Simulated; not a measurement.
# Effective band structure of Be after a short run at 150 K, part 3 of 3

Aim: the bands of Be after a short run at 150 K unfolded onto the small cell's zone, to see what atomic motion does to them.

DFT, LDA, plane-wave PAW, default files, scalar-relativistic.

So far. Step 3 (Unfolding onto the small cell): The DOS rests on a finite mesh, so a small value at the Fermi level is uncertain. At the Fermi level the DOS is 4.52 states/eV a cell.

## (4) The host crystal

System of this step: Be. The structure is cubic, space group Im-3m (No. 229). The conventional cell has a = 2.506 Å, b = 2.506 Å, c = 2.506 Å, α = 90.00°, β = 90.00°, γ = 90.00°. Nearest to Be lie 8 Be at 2.17 Å.

The perfect host is the reference for the supercell.

Contents of input.yaml:

```yaml
crystal:
  lattice:
    - [-1.2531209513, 1.2531209513, 1.2531209513]
    - [1.2531209513, -1.2531209513, 1.2531209513]
    - [1.2531209513, 1.2531209513, -1.2531209513]
  atoms:
    - { symbol: Be, position: [0.0, 0.0, 0.0] }
kpoints:
  mp_grid: { grid: [22, 22, 22] }
  band_path:
    path:
      - [[0.0, 0.0, 0.0], [0.5, -0.5, 0.5], [0.0, 0.0, 0.5], [0.0, 0.0, 0.0], [0.25, 0.25, 0.25], [0.5, -0.5, 0.5]]
      - [[0.25, 0.25, 0.25], [0.0, 0.0, 0.5]]
    npoints: 11
scf:
  occupations: { method: fermi_dirac, width: 0.05 }
  n_extra_bands: 12
hamiltonian:
  xc: lda
  pseudopotentials: { kind: paw }
output:
  forces: true
  stress: true
  dos:
    projected: true
    de: 0.05
    e_range: [-30, 12]
    nscf_kmesh: { grid: [30, 30, 30] }
  fatbands: true
```

Started as:

```console
> dft run input.yaml --threads 2 --pin off --max-ram 6144MiB --backend cpu --events-out ev --progress --plain --runs-dir out
```

Numbers of over 12 decimals in the logs are rounded to 6 here.

The log of the run:

```text
[...]
Crystal: 1 atoms, lattice volume = 7.871 Å³
Basis set: ecut = 420 eV, 141 PW (Γ)
Bands: 13, of which v1, the nominal top of the filled ones, is band 1 counted from 1 (0 counted from 0)
Symmetry: 48 space group operations
[...]
k-points: 328 of 10648
[...]
SCF iter   1: F=—  HF=-88.128592 eV  |F-HF|=—  |Δ(HF+E_count)|=         —  Δρ=2.19e-3  dr2=2.44e-4  ethr=1.77e-3  ⟨swp⟩=4.0  Hψ=20899  notcnv=0  defer=744
[...]
SCF iter   6: F=-88.128454 eV  HF=-88.128454 eV  |F-HF|=7.11e-14  |Δ(HF+E_count)|=  4.26e-13  Δρ=1.06e-8  dr2=3.14e-15  ethr=1.00e-12  ⟨swp⟩=5.4  Hψ=18482  notcnv=0
SCF 1 converged in 6 iterations: F = -88.128454 eV  dr2 = 3.14e-15
[...]
SCF converged after 6 iterations
Free energy (F): -88.128454 eV
[...]
Internal energy: -88.127130 eV  (E = F + TS)
E sigma→0 (E₀):  -88.127792 eV
Entropy (-TS):   -0.001324 eV (-1.324 meV/atom)
Fermi energy:    8.797196 eV
[...]
--- Stress (GPa, compression-positive) ---
       -6.521911       0.000000       0.000000
        0.000000      -6.521911      -0.000000
        0.000000       0.000000      -6.521911
  P = ⅓ Tr σ = -6.5219 GPa (-65.219 kbar)
--- Band table (eV; the first three rows and the last of 328) ---
  k-point 0: bands = [-3.2549, 27.8030, 27.8030, 27.8030, 39.5334, ... 8 higher]
  k-point 1: bands = [-3.1836, 27.4657, 27.5172, 27.7226, 38.5613, ... 8 higher]
  k-point 2: bands = [-2.9697, 26.4259, 26.7780, 27.4848, 36.6441, ... 8 higher]
  k-point 327: bands = [12.6903, 12.6903, 12.6903, 18.7742, 18.7742, ... 8 higher]
```

Run time: 2.9 s. Hardware: 2 threads of Arm Neoverse V1, shared host; peak memory 0.3 GiB.

This step gave:

* free energy: -88.1285 eV
* energy at zero smearing: -88.1278 eV
* smearing term TS: 0.001324 eV
* Fermi energy: 8.797 eV
* symmetry operations: 48
* pressure: -6.522 GPa
* share of occupied states in no projected shell: 0.3843 of the occupied states in the window
* DOS at the Fermi level: 0.1155 states/eV/cell

The electronic bands at the labelled points (eV, zero at the Fermi level; # counts the bands kept):

```
          point      #1     #2     #3
              Γ  -12.12  18.93  18.93
0.45 of the way   -8.50  10.23  10.23
              H    3.82   3.82   3.82
0.45 of the way   -1.88   1.59   6.08
              N   -5.25   0.45  11.97
0.55 of the way  -10.34  11.26  14.94
              Γ  -12.12  18.93  18.93
0.45 of the way   -9.45  11.47  11.47
              P    0.56   0.56   0.56
0.45 of the way   -1.18  -1.18   5.42
              H    3.82   3.82   3.82
      jump to P    0.56   0.56   0.56
0.45 of the way   -3.51   0.51   6.91
              N   -5.25   0.45  11.97
```

Of the projections kept (Be s, not projected), the largest for each band there; the rest of the weight can lie on other orbitals:

```
point                  #1                  #2                  #3
    Γ           Be s 0.99  not projected 1.00  not projected 1.00
    H  not projected 1.00  not projected 1.00  not projected 1.00
    N  not projected 1.00           Be s 0.98  not projected 1.00
    Γ           Be s 0.99  not projected 1.00  not projected 1.00
    P  not projected 1.00  not projected 1.00  not projected 1.00
    H  not projected 1.00  not projected 1.00  not projected 1.00
```

The electronic bands as a text plot (rows in eV, shown from -8.0 to 8.0 only):

```
    7.7 |
    7.0 |       *        *                  *                *
    6.3 |                       *
    5.7 |        *                                  **
    5.0 |               *                    *     *  **
    4.3 |         *** **                          *     **  *
    3.7 |            *                                    *
    3.0 |            **                       *
    2.3 |          **  **      *                 *       *
    1.7 |             *                        *           *
    1.0 |                ***  *                         *
    0.3 |              *    **                  *      *   ******
   -0.3 |         *                              *         *
   -1.0 |               *                         ** **
   -1.7 |                                      *    *
   -2.3 |                                                   *
   -3.0 |        *       *
   -3.7 |                 *                   *              *
   -4.3 |                  *                                  *
   -5.0 |       *           **               *                 **
   -5.7 |                     *
   -6.3 |                      *
   -7.0 |      *                            *
   -7.7 |
         Γ           H       N        Γ         P        H|P    N
```

The DOS has structure finer than the step of the table below, so its rows give means over 1 eV, whole bins alone (the curve runs from -13.6 to 11.9 eV). Peaks (eV: height): total -5.2: 0.329, 0.5: 0.546, 5.8: 0.382; Be 2s -6.5: 0.180, 0.5: 0.331, 5.6: 0.110; Be 2p* -5.0: 0.178.

* holds the states left over by the projection beside any projected weight of its own. Table of DOS by E, zero at the Fermi level; means over each step; values in states/eV/cell:

```
E (eV)   total   Be 2s   Be 2p*
   -13       0       0        0
   -12  0.0279  0.0276   2.6e-4
   -11  0.0911  0.0896  0.00146
   -10   0.126   0.123  0.00335
    -9   0.154   0.148  0.00682
    -8   0.180   0.166   0.0139
    -7   0.207   0.178   0.0293
    -6   0.244   0.176   0.0685
    -5   0.307   0.143    0.164
    -4   0.250  0.0902    0.160
    -3   0.183  0.0492    0.134
    -2   0.116  0.0234   0.0922
    -1  0.0659  0.0114   0.0545
     0   0.141  0.0361    0.105
     1   0.398   0.192    0.207
     2   0.288  0.0779    0.210
     3   0.246  0.0367    0.209
     4   0.242  0.0237    0.218
     5   0.298  0.0527    0.245
     6   0.369  0.0858    0.284
     7   0.339  0.0428    0.296
     8   0.309  0.0222    0.286
     9   0.300  0.0253    0.274
    10   0.356  0.0396    0.317
    11   0.382  0.0197    0.362
```

This run's widths, added to any smearing of the DOS itself: Gaussian 0.2 eV, Lorentzian 0.05 eV plus 0.05 an eV of depth. Table of intensity by binding energy, zero at the Fermi level; values in % of the maximum within 13 eV:

```
binding energy (eV)  21.2 eV  40.8 eV  60 eV  1486.7 eV  9251.7 eV
               -1.0    0.977    0.946  0.898      0.811      0.809
               -0.5     1.39     1.27   1.18       1.02       1.02
                0.0     15.3     10.7   8.64       5.36       5.30
                0.5     20.7     14.3   11.5       6.96       6.88
                1.0     18.3     13.7   11.5       8.07       8.01
                1.5     24.1     18.3   15.5       11.1       11.0
                2.0     34.5     26.0   22.1       15.7       15.6
                2.5     44.2     34.6   29.9       22.2       22.1
                3.0     54.7     44.6   39.5       30.9       30.8
                3.5     65.6     56.0   50.7       41.6       41.4
                4.0     77.1     68.7   63.3       54.0       53.8
                4.5     88.7     82.1   76.9       67.8       67.6
                5.0     98.7     95.1   90.5       82.2       82.0
                5.5     96.0    100.0   98.0       93.5       93.5
                6.0     89.9     99.7   99.9       98.6       98.6
                6.5     85.6     98.2   99.5      100.0      100.0
                7.0     81.4     95.5   97.4       98.9       98.9
                7.5     77.0     91.8   94.1       96.1       96.1
                8.0     72.5     87.3   89.7       92.0       92.1
                8.5     67.6     82.1   84.5       87.0       87.0
                9.0     62.4     76.3   78.6       81.1       81.1
                9.5     56.6     69.8   72.0       74.4       74.4
               10.0     50.1     62.5   64.5       66.7       66.8
               10.5     42.0     54.2   56.0       58.0       58.0
               11.0     28.5     44.5   46.0       47.6       47.7
               11.5        -     32.6   33.7       34.9       34.9
               12.0        -     17.5   18.1       18.7       18.7
               12.5        -     7.06   7.28       7.51       7.51
               13.0        -     3.90   4.02       4.13       4.13
               13.5        -     2.63   2.71       2.78       2.78
```

Recipe: projected DOS times atomic cross section and asymmetry factor (linear light, 10° from the polarisation), occupied states only, Fermi edge at 77 K, a Lorentzian width of 0.05 eV growing by 0.05 eV per eV of binding energy, and a resolution of 0.2 eV. Curves are cut 10 eV under the photon energy, above any shell that the free atom's threshold puts out of reach, or at the lower edge of the window: 11.2 eV at 21.2 eV, 13.6 eV at 40.8 eV, 13.6 eV at 60 eV, 13.6 eV at 1486.7 eV and 13.6 eV at 9251.7 eV. Matrix elements of the solid and inelastic losses aren't modelled, nor non-dipole terms, which matter above 3 keV.

Share of each shell in the spectrum's area (%), by photon energy:

```
 shell  21.2 eV  40.8 eV  60 eV  1486.7 eV  9251.7 eV
 Be 2s     73.6     87.6   92.3       99.8      100.0
Be 2p*     26.4     12.4    7.7        0.2        0.0
```

At this lattice the functional leaves a pressure of -6.5 GPa, which narrows the bands against the functional's own equilibrium. At the Fermi level the DOS is 0.12 states/eV a cell.

## (5) Results

| Quantity | Value |
| --- | --- |
| least gap of the main run, on its meshes and path | under 0.05 eV or none |
| weight of the stored levels near the edges (6 eV each way at most) held by levels of under half a state | 49 %, in 4.1 levels a point |
| strongest listed peak within 13 eV of the zero, at 1486.7 eV | 6.1 eV binding, mostly Be 2s |
| strongest listed peak within 13 eV of the zero, at 21.2 eV | 4.8 eV binding, mostly Be 2s |

**Reading.** In Be after a short run at 150 K, 39 % of the unfolded weight of the stored levels near the edges (6 eV each way at most) lies in levels of weight 0.8 or more, which follow one band of the small cell, and 49 % in levels under 0.5; close or degenerate levels can share a band's weight without a visible splitting, and the cell has no clear gap on its mesh. At 21.2 eV the valence spectrum has its highest listed peaks within 10.8 eV at 4.2 eV (Be 2s), 4.8 eV (Be 2s), 5.4 eV (Be 2s), 6.0 eV (Be 2s) and 6.7 eV (Be 2s). At 1486.7 eV the valence spectrum has its highest listed peaks within 13 eV at 4.8 eV (Be 2s), 6.1 eV (Be 2s), 6.8 eV (Be 2s), 8.0 eV (Be 2s) and 8.8 eV (Be 2s). The shell named is the one with most of the intensity, cross sections included, not always the one with most states there. The structure comes from a computed Materials Project entry, not from a measurement. Point labels of the unfolded spectra are those of the small cell's ideal zone; band tables of other cells use their own zones, and a strained cell shifts the points a little. One cell of 32 atoms and one direction of each star were sampled; over many such cells the split levels would merge into broadened bands.

[Logs are printed without paths, hosts, clocks, repeated set-up lines and the standing remarks that a program may print on its own settings, such as how far it seeks lower states.]

[Hosts, paths, dates, database ids (printed as entryN), source tags and the programs' standing remarks are cut or masked in the printed files.]

[Maps of the electrostatic potential energy from the program leave out the sawtooth potential of an applied field or a dipole correction, so their vacuum need not be flat; work functions include it.]
